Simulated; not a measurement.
# Trilayer GeSe in a field along the normal: induced dipole (PBEsol)

A gate puts a field across trilayer GeSe. How large is the induced dipole, and what happens to the gap?

All values are computed: unnamed code, PBEsol, plane waves, no spin–orbit coupling; sawtooth field with a dipole correction, atoms held at their zero-field places, cell area 16.73 Å². The field is the one in the vacuum. Energy changes count from the zero-field run.

| field (V/Å) | dipole (e·Å) | energy change (meV) | gap on the path (eV) |
| --- | --- | --- | --- |
| 0.05 | 0.070 | -1.8 | 0.81 |
| 0.1 | ? | ? | ? |
| 0.2 | 0.281 | -28.1 | 0.78 |
| 0.3 | 0.421 | -63.2 | 0.75 |
| 0.4 | 0.562 | -112.3 | 0.71 |

**Fit.** A least-squares line through the shown values, as rounded, is dipole = -0.001 + 1.41 × field (V/Å); it misses them by 0.001 e·Å at most. The fit misses the rows by 0.001 e·Å on average, and their plain mean by 0.158 e·Å, so the fit does better. The slope is the electronic polarisability of the cell, α = 1.41 e·Å²/V. It also sets the energy, −αF²/2 for a sheet without a dipole of its own: -112.8 meV at 0.4 V/Å. From the weakest to the strongest field the gap on the path changes by -0.10 eV, since the field shifts the levels of one sheet against the other.

**The withheld row.** The prediction is -0.001 + 1.41 × (0.1) = 0.140 e·Å. The run gave dipole 0.140 e·Å, energy change -7.0 meV, gap on the path 0.80 eV. The miss in dipole is +0.000 e·Å, within the scatter of the fitted rows. The mean of the shown rows would have missed by -0.194 e·Å.

Ions don't move, so the lattice part of the screening is missing; semilocal functionals overestimate polarisabilities somewhat.

Wall times in the study that this comes from, which may hold more runs than are used here (GeSe, 12 atoms, cutoff 420 eV), all on 4 threads of Intel Xeon at 2.50GHz (Skylake/Cascade Lake), shared host:

| run | level | k-mesh | runs | wall time |
| --- | --- | --- | --- | --- |
| relaxation of atoms | PBEsol+D3(BJ) | 6×6×1 | 1 | 2.1 min |
| SCF, states at listed k-points and DOS | PBEsol | 8×6×1 | 1 | 2.3 min |
| SCF and bands | PBEsol | 8×6×1 | 5 | 2.6 to 2.9 min each |
